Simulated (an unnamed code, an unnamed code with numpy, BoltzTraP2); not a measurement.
## Strain and the band edges of CrAgO2

Aim: how do the band edges of CrAgO2 move and split under small strains? The cell was relaxed beforehand at this level; its volume lies 0.2 % over that of the starting entry.

Program: the unnamed code. Level of theory: DFT PBEsol+U, scalar-relativistic, plane waves, PAW. Results are calculated unless marked as measured.

Report form: the programs' logs are mostly left out.

## Step 1: The structure

The structure is trigonal, space group R-3m (No. 166). Conventional cell: a = 3.001 Å, b = 3.001 Å, c = 18.351 Å, α = 90.00°, β = 90.00°, γ = 120.00°. Nearest to Cr lie 6 O at 1.99 Å. Nearest to Ag lie 2 O at 2.07 Å. O has 3 Cr at 1.99 Å and 1 Ag at 2.07 Å nearest. Farther neighbours and most contacts between anions are not listed.

## Step 2: Tighter thresholds

The runs that follow take small differences, which need a base closer to rest than an ordinary relaxation gives.

Contents of input.yaml:

```yaml
crystal:
  lattice:
    - [1.5003693385, 0.8662384762, 6.1171500687]
    - [-1.5003693385, 0.8662384762, 6.1171500687]
    - [0.0, -1.7324774482, 6.1171499985]
  atoms:
    - { symbol: Cr, position: [0.5, 0.5, 0.5], spin: 2.74 }
    - { symbol: Ag, position: [1.0, 0.0, 0.0] }
    - { symbol: O, position: [0.11288397, 0.11288397, 0.11288397] }
    - { symbol: O, position: [0.88711603, 0.88711603, 0.88711603] }
kpoints:
  mp_grid: { grid: [12, 12, 12] }
hamiltonian:
  xc: pbesol
  hubbard: { sites: [{ species: Cr, l: d, u_eff: 3.7 }] }
scf:
  occupations: { method: gaussian, width: 0.02 }
output:
  forces: true
  stress: true
  eigenvalues: true
  populations: true
magnetization:
  spin_polarized: true
relax:
  adjacent_minimum: "off"
  f_tol: 0.001
  max_steps: 60
  cell: { stress_tol: 0.01 }
```

Started as:

```sh
$ dft run input.yaml --threads 2 --pin off --max-ram 5120MiB --backend cpu --events-out ev --progress --plain --runs-dir out
```

The job ended after 24 s (2 threads of AMD EPYC 9R45, shared host; peak memory 0.95 GiB).

Little changed from the start: no atom moved by 0.005 Å and no cell edge by 0.1 %.

Numbers from this step:

```yaml
free_energy: -11991.2736 eV
magnetization: 3.000 μB
absolute_magnetization: 3.235 μB
site_moments: 2.490, 0.001674, -0.04532, -0.04532 μB
pressure: 0.002519 GPa
energy_per_atom: -2997.8184 eV
volume_per_atom: 11.93 Å³
gap_by_spin: 1.621, 1.942 eV
vbm_k: 0.1667, -0.5, -0.25
cbm_k: 0.08333, 0.4167, 0.4167
gap_on_the_ground_state_mesh: 1.621 eV
direct_gap_on_the_ground_state_mesh: 2.400 eV
```

## Step 3: Curvature at the band edges

The curvature is taken from levels at small steps around each extremum, in 13 directions and at two step lengths.

input.yaml, the sections that differ from step 2:

```yaml
scf:
  occupations: { method: gaussian, width: 0.01 }
  n_extra_bands: 10
output:
  eigenvalues: true
  populations: true
  eigenstates:
    kpoints:
      - [0.089850304, 0.41188791, 0.41188791]
      - [0.091760634, 0.409977581, 0.41188791]
      - [0.090953233, 0.412990839, 0.409682052]
      - [0.097638901, 0.419676508, 0.419676508]
      - [0.091981, 0.411316992, 0.410328133]
      - [0.090421222, 0.409757215, 0.413447688]
      - [0.096708481, 0.416044473, 0.41739528]
      - [0.085693741, 0.405029733, 0.40638054]
      [... 204 more points cut here ...]
checkpoint:
  read: start.run
  write: ck
  compress: false
  write_wavefunctions: false
  write_every: 100000
# crystal, kpoints, hamiltonian, magnetization: as in step 2
# relax: removed
```

Elapsed: 9.4 s, on 2 threads; peak memory 0.8 GiB.

This step gave:

```yaml
free_energy: -11991.2737 eV
gap: 1.614 eV
least_direct_gap_at_the_extrema: 2.364 eV
```

Principal masses from central differences at 0.008 and 0.03 1/Å; none where several bands meet, where no mass tensor could be fitted or where the gap at the point is too small for a parabola; further search points (duplicates, points on the flank of a listed extremum, points without a mass tensor) are left out. Band extrema:

```csv
band,point,k1,k2,k3,valleys in the zone,degeneracy,E - E_VBM (eV),direct gap there (eV),m1 (m_e),m2 (m_e),m3 (m_e),DOS mass of one valley (m_e),conductivity mass (m_e),non-parabolicity (1/eV)
conduction,"(0.09,0.41,0.41)",0.0899,0.4119,0.4119,6,1,1.614,2.364,0.526,0.625,1.02,0.696,0.67,-
conduction,Γ,0,0,0,1,1,1.626,3.111,0.279,1.48,1.49,0.85,0.608,-
valence,"(-0.79,-0.5,-0.21)",0.2112,-0.5,-0.2112,6,1,0,3.12,-,-,-,-,-,-
```

The refined gap is 1.614 eV, 7 meV under the value on the ground-state mesh, which misses an extremum.

## Step 4: Strained cell: uniform, +0.5 %

Uniform scaling of the cell gives the volume potentials and the stiffness against it.

The cell differs from the one that the last finished run ended in (a 6.358 → 6.390 Å, b 6.358 → 6.390 Å, c 6.358 → 6.390 Å).

Contents of input.yaml:

```yaml
crystal:
  lattice:
    - [1.5078711852, 0.8705696686, 6.147735819]
    - [-1.5078711852, 0.8705696686, 6.147735819]
    - [0.0, -1.7411398354, 6.1477357485]
  atoms:
    - { symbol: Cr, position: [0.5, 0.5, 0.5], spin: 2.74 }
    - { symbol: Ag, position: [1.0, 0.0, 0.0] }
    - { symbol: O, position: [0.11288397, 0.11288397, 0.11288397] }
    - { symbol: O, position: [0.88711603, 0.88711603, 0.88711603] }
kpoints:
  mp_grid: { grid: [9, 9, 9] }
hamiltonian:
  xc: pbesol
  hubbard: { sites: [{ species: Cr, l: d, u_eff: 3.7 }] }
scf:
  occupations: { method: gaussian, width: 0.01 }
  n_extra_bands: 7
output:
  forces: true
  stress: true
  eigenvalues: true
  populations: true
  eigenstates:
    kpoints:
      - [-0.089850304, -0.41188791, -0.41188791]
      - [-0.41188791, -0.089850304, -0.41188791]
      - [-0.41188791, -0.41188791, -0.089850304]
      - [0.0, 0.0, 0.0]
      - [-0.211162308, 0.5, 0.211162308]
      - [-0.211162308, 0.211162308, 0.5]
      - [0.5, -0.211162308, 0.211162308]
  write_potential: true
  volumetric_format: npy
magnetization:
  spin_polarized: true
relax:
  adjacent_minimum: "off"
  f_tol: 0.002
  max_steps: 30
```

Elapsed: 19 s, on 2 threads; peak memory 0.69 GiB.

Hardly anything moved in the relaxation; the energy changed by under 0.2 meV an atom.

From the run's Fermi level; bands 1 to 45 are filled; both spin channels merged, filled and empty levels each in order. Levels at the listed points:

```csv
k1,k2,k3,band 43 (eV),band 44 (eV),band 45 (eV),band 46 (eV),band 47 (eV),band 48 (eV)
-0.0899,-0.4119,-0.4119,-2.033,-1.951,-1.529,0.8096,1.377,2.837
-0.4119,-0.0899,-0.4119,-2.033,-1.951,-1.529,0.8096,1.377,2.837
-0.4119,-0.4119,-0.0899,-2.033,-1.951,-1.529,0.8096,1.377,2.837
0,0,0,-2.462,-2.462,-2.247,0.8048,1.242,2.979
-0.2112,0.5,0.2112,-1.928,-1.293,-0.7914,2.308,2.382,3.326
-0.2112,0.2112,0.5,-1.928,-1.293,-0.7914,2.308,2.382,3.326
0.5,-0.2112,0.2112,-1.928,-1.293,-0.7914,2.308,2.382,3.326
```

The pressure is -2.39 GPa.

## Step 5: Strained cell: uniform, -0.5 %

The same strain reversed: the difference of the two runs gives the linear term.

The cell differs from the one that the last finished run ended in (a 6.390 → 6.326 Å, b 6.390 → 6.326 Å, c 6.390 → 6.326 Å).

Edit input.yaml of step 4 so:

```diff
@@ -2,5 +2,5 @@
   lattice:
-    - [1.5078711852, 0.8705696686, 6.147735819]
-    - [-1.5078711852, 0.8705696686, 6.147735819]
-    - [0.0, -1.7411398354, 6.1477357485]
+    - [1.4928674918, 0.8619072838, 6.0865643184]
+    - [-1.4928674918, 0.8619072838, 6.0865643184]
+    - [0.0, -1.7238150609, 6.0865642485]
   atoms:
```

Wall time 18 s (2 threads); peak memory 0.67 GiB; 35 s of CPU time.

Hardly anything moved in the relaxation; the energy changed by under 0.2 meV an atom.

From the run's Fermi level; bands 1 to 45 are filled; both spin channels merged, filled and empty levels each in order. Levels at the listed points:

```
     k1       k2       k3  band 43 (eV)  band 44 (eV)  band 45 (eV)  band 46 (eV)  band 47 (eV)  band 48 (eV)
-0.0899  -0.4119  -0.4119        -2.139         -2.03        -1.573        0.8165         1.347          2.86
-0.4119  -0.0899  -0.4119        -2.139         -2.03        -1.573        0.8165         1.347          2.86
-0.4119  -0.4119  -0.0899        -2.139         -2.03        -1.573        0.8165         1.347          2.86
      0        0        0        -2.643        -2.643        -2.325        0.8436          1.33         3.001
-0.2112      0.5   0.2112        -1.977        -1.337       -0.8109         2.329         2.429         3.264
-0.2112   0.2112      0.5        -1.977        -1.337       -0.8109         2.329         2.429         3.264
    0.5  -0.2112   0.2112        -1.977        -1.337       -0.8109         2.329         2.429         3.264
```

The pressure is 2.59 GPa.

## Step 6: Strained cell: along x, +0.5 %

A stretch along x gives the potentials and stresses for that axis.

Edit input.yaml of step 5 so:

```diff
@@ -2,5 +2,5 @@
   lattice:
-    - [1.4928674918, 0.8619072838, 6.0865643184]
-    - [-1.4928674918, 0.8619072838, 6.0865643184]
-    - [0.0, -1.7238150609, 6.0865642485]
+    - [1.5078711852, 0.8662384762, 6.1171500687]
+    - [-1.5078711852, 0.8662384762, 6.1171500687]
+    - [0.0, -1.7324774482, 6.1171499985]
   atoms:
```

Wall time 40 s (2 threads); peak memory 1 GiB; 77 s of CPU time.

No atom moved by 0.005 Å in the relaxation.

From the run's Fermi level; bands 1 to 45 are filled; both spin channels merged, filled and empty levels each in order. Levels at the listed points:

| k1 | k2 | k3 | band 43 (eV) | band 44 (eV) | band 45 (eV) | band 46 (eV) | band 47 (eV) | band 48 (eV) |
| --- | --- | --- | --- | --- | --- | --- | --- | --- |
| -0.0899 | -0.4119 | -0.4119 | -2.075 | -1.996 | -1.568 | 0.8052 | 1.369 | 2.831 |
| -0.4119 | -0.0899 | -0.4119 | -2.075 | -1.996 | -1.568 | 0.8052 | 1.369 | 2.831 |
| -0.4119 | -0.4119 | -0.0899 | -2.065 | -1.998 | -1.555 | 0.8093 | 1.377 | 2.831 |
| 0 | 0 | 0 | -2.554 | -2.529 | -2.275 | 0.8307 | 1.273 | 2.974 |
| -0.2112 | 0.5 | 0.2112 | -1.956 | -1.309 | -0.8025 | 2.293 | 2.388 | 3.301 |
| -0.2112 | 0.2112 | 0.5 | -1.975 | -1.311 | -0.8112 | 2.309 | 2.359 | 3.285 |
| 0.5 | -0.2112 | 0.2112 | -1.956 | -1.309 | -0.8025 | 2.293 | 2.388 | 3.301 |

## Step 7: Strained cell: along x, -0.5 %

The opposite sign, so that central differences cancel the even orders.

Edit input.yaml of step 6 so:

```diff
@@ -2,4 +2,4 @@
   lattice:
-    - [1.5078711852, 0.8662384762, 6.1171500687]
-    - [-1.5078711852, 0.8662384762, 6.1171500687]
+    - [1.4928674918, 0.8662384762, 6.1171500687]
+    - [-1.4928674918, 0.8662384762, 6.1171500687]
     - [0.0, -1.7324774482, 6.1171499985]
```

Run time: 39 s. Hardware: 2 threads; peak memory 1 GiB.

Hardly anything moved in the relaxation; the energy changed by under 0.2 meV an atom.

From the run's Fermi level; bands 1 to 45 are filled; both spin channels merged, filled and empty levels each in order. Levels at the listed points:

```csv
k1,k2,k3,band 43 (eV),band 44 (eV),band 45 (eV),band 46 (eV),band 47 (eV),band 48 (eV)
-0.0899,-0.4119,-0.4119,-2.104,-1.993,-1.541,0.8135,1.35,2.858
-0.4119,-0.0899,-0.4119,-2.104,-1.993,-1.541,0.8135,1.35,2.858
-0.4119,-0.4119,-0.0899,-2.114,-1.989,-1.554,0.8097,1.342,2.857
0,0,0,-2.581,-2.556,-2.304,0.8116,1.291,2.994
-0.2112,0.5,0.2112,-1.956,-1.327,-0.8064,2.336,2.417,3.284
-0.2112,0.2112,0.5,-1.936,-1.324,-0.7979,2.321,2.444,3.299
0.5,-0.2112,0.2112,-1.956,-1.327,-0.8064,2.336,2.417,3.284
```

## Step 8: Strained cell: along z, +0.5 %

A stretch along z gives the potentials and stresses for that axis.

Edit input.yaml of step 7 so:

```diff
@@ -2,5 +2,5 @@
   lattice:
-    - [1.4928674918, 0.8662384762, 6.1171500687]
-    - [-1.4928674918, 0.8662384762, 6.1171500687]
-    - [0.0, -1.7324774482, 6.1171499985]
+    - [1.5003693385, 0.8662384762, 6.147735819]
+    - [-1.5003693385, 0.8662384762, 6.147735819]
+    - [0.0, -1.7324774482, 6.1477357485]
   atoms:
```

The job ended after 14 s (2 threads; peak memory 0.68 GiB).

From the run's Fermi level; bands 1 to 45 are filled; both spin channels merged, filled and empty levels each in order. Levels at the listed points:

```csv
k1,k2,k3,band 43 (eV),band 44 (eV),band 45 (eV),band 46 (eV),band 47 (eV),band 48 (eV)
-0.0899,-0.4119,-0.4119,-2.059,-1.937,-1.502,0.8241,1.362,2.873
-0.4119,-0.0899,-0.4119,-2.059,-1.937,-1.502,0.8241,1.362,2.873
-0.4119,-0.4119,-0.0899,-2.059,-1.937,-1.502,0.8241,1.362,2.873
0,0,0,-2.479,-2.479,-2.267,0.795,1.268,3.008
-0.2112,0.5,0.2112,-1.905,-1.3,-0.7803,2.351,2.439,3.329
-0.2112,0.2112,0.5,-1.905,-1.3,-0.7803,2.351,2.439,3.329
0.5,-0.2112,0.2112,-1.905,-1.3,-0.7803,2.351,2.439,3.329
```

## Step 9: Strained cell: along z, -0.5 %

Edit input.yaml of step 8 so:

```diff
@@ -2,5 +2,5 @@
   lattice:
-    - [1.5003693385, 0.8662384762, 6.147735819]
-    - [-1.5003693385, 0.8662384762, 6.147735819]
-    - [0.0, -1.7324774482, 6.1477357485]
+    - [1.5003693385, 0.8662384762, 6.0865643184]
+    - [-1.5003693385, 0.8662384762, 6.0865643184]
+    - [0.0, -1.7324774482, 6.0865642485]
   atoms:
```

The job ended after 13 s (2 threads; peak memory 0.65 GiB; 25 s of CPU time).

From the run's Fermi level; bands 1 to 45 are filled; both spin channels merged, filled and empty levels each in order. Levels at the listed points:

```
     k1       k2       k3  band 43 (eV)  band 44 (eV)  band 45 (eV)  band 46 (eV)  band 47 (eV)  band 48 (eV)
-0.0899  -0.4119  -0.4119          -2.1        -2.032        -1.588        0.8139         1.375         2.837
-0.4119  -0.0899  -0.4119          -2.1        -2.032        -1.588        0.8139         1.375         2.837
-0.4119  -0.4119  -0.0899          -2.1        -2.032        -1.588        0.8139         1.375         2.837
      0        0        0        -2.612        -2.612        -2.292        0.8667         1.315         2.985
-0.2112      0.5   0.2112        -1.987        -1.317       -0.8091           2.3         2.384         3.275
-0.2112   0.2112      0.5        -1.987        -1.317       -0.8091           2.3         2.384         3.275
    0.5  -0.2112   0.2112        -1.987        -1.317       -0.8091           2.3         2.384         3.275
```

## Step 10: Deformation potentials

Levels of different cells share no zero. Differences between bands need none; single edges are taken against a deep semicore band.

This step: DFT PBEsol+U, scalar-relativistic, plane waves, PAW (unnamed code with numpy post-processing).

Numbers from this step:

```
modulus for uniform scaling (Voigt)     : 165.8 GPa
conduction volume potential             : -5.23 eV, from the deepest semicore band
valence volume potential                : -4.351 eV, from the deepest semicore band
longitudinal constants                  : 248.1, 248.1, 411.3 GPa, along x, y and z of the run's Cartesian frame, ions relaxed
effective acoustic potentials           : 5.68, 4.49 eV, electrons and holes, as the scattering model takes them: the volume part, with a shear part where a uniaxial potential or b and d were obtained; below cubic symmetry the r.m.s. over the strain directions that were run, each counted once
bulk modulus                            : 155 GPa
volume deformation potential of the gap : -0.879 eV, dE_gap/dlnV
pressure coefficient of the gap         : 4 meV/GPa
```

Central differences at +-0.005; hydro per unit volume strain; mean over a degenerate set; potential at the nuclei: smooth potential under a Gaussian of 0.2 Å, mean over atoms; neither reference gives absolute potentials. Deformation, by row:

```
strain        band               point  kx (Å⁻¹)  ky (Å⁻¹)  kz (Å⁻¹)  dE/d(strain), from the electrostatic potential at the nuclei (eV)  the same from the deepest semicore band (eV)  lowest branch less the mean (eV)  highest branch less the mean (eV)
 hydro  conduction    (0.09,0.41,0.41)     0.674     0.389    -0.313                                                                  -                                         -5.23                                 -                                  -
 hydro  conduction                   Γ         0         0         0                                                                  -                                        -6.295                                 -                                  -
 hydro     valence  (-0.79,-0.5,-0.21)     0.605     1.048    -0.514                                                                  -                                        -4.351                                 -                                  -
    xx  conduction    (0.09,0.41,0.41)     0.674     0.389    -0.313                                                                  -                                        -4.793                                 -                                  -
    xx  conduction    (0.09,0.41,0.41)         0    -0.779    -0.313                                                                  -                                        -4.004                                 -                                  -
    xx  conduction                   Γ         0         0         0                                                                  -                                        -2.051                                 -                                  -
    xx     valence  (-0.79,-0.5,-0.21)     0.605     1.048    -0.514                                                                  -                                        -3.569                                 -                                  -
    xx     valence  (-0.79,-0.5,-0.21)      1.21         0     0.514                                                                  -                                        -5.288                                 -                                  -
    zz  conduction    (0.09,0.41,0.41)     0.674     0.389    -0.313                                                                  -                                        -6.616                                 -                                  -
    zz  conduction                   Γ         0         0         0                                                                  -                                         -14.8                                 -                                  -
    zz     valence  (-0.79,-0.5,-0.21)     0.605     1.048    -0.514                                                                  -                                         -4.75                                 -                                  -
```

One per cent more volume, by uniform scaling, moves the gap of 1.61 eV by -9 meV.

## Step 11: Summary of results

```
modulus for uniform scaling (Voigt)     : 165.8 GPa
conduction volume potential             : -5.23 eV, from the deepest semicore band
valence volume potential                : -4.351 eV, from the deepest semicore band
longitudinal constants                  : 248.1, 248.1, 411.3 GPa, along x, y and z of the run's Cartesian frame, ions relaxed
effective acoustic potentials           : 5.68, 4.49 eV, electrons and holes, as the scattering model takes them: the volume part, with a shear part where a uniaxial potential or b and d were obtained; below cubic symmetry the r.m.s. over the strain directions that were run, each counted once
bulk modulus                            : 155 GPa
volume deformation potential of the gap : -0.879 eV, dE_gap/dlnV
pressure coefficient of the gap         : 4 meV/GPa
```

The gap changes by -0.88 eV per unit of uniform volume strain, and by 4 meV per GPa of hydrostatic pressure. Uniform shrinking of the cell opens the gap. Differences between bands need no reference. Shifts of a single edge depend on the reference, and the one used here is not absolute. Spin–orbit coupling is left out, which can shift and split bands of the heavier elements. The cell carries a net moment that comes from the starting order; the ground state may order otherwise, with other bands. Heavy hole masses rest on level differences of a few meV, which the changing plane-wave count disturbs at this cutoff; they can be off by a quarter. Below cubic symmetry pressure strains the axes unequally, so the pressure coefficient is built from the potentials along the axes and differs from −a/B. With a net moment the two band edges can belong to opposite spins, so this gap need not be an optical one.

[Launcher and loader lines and one remark on files are left out of these logs.]

[Logs are printed without paths, hosts, clocks, repeated set-up lines and the standing remarks that a program may print on its own settings, such as how far it seeks lower states.]

[Hosts, paths, dates, database ids (printed as entryN), source tags and the programs' standing remarks are cut or masked in the printed files.]
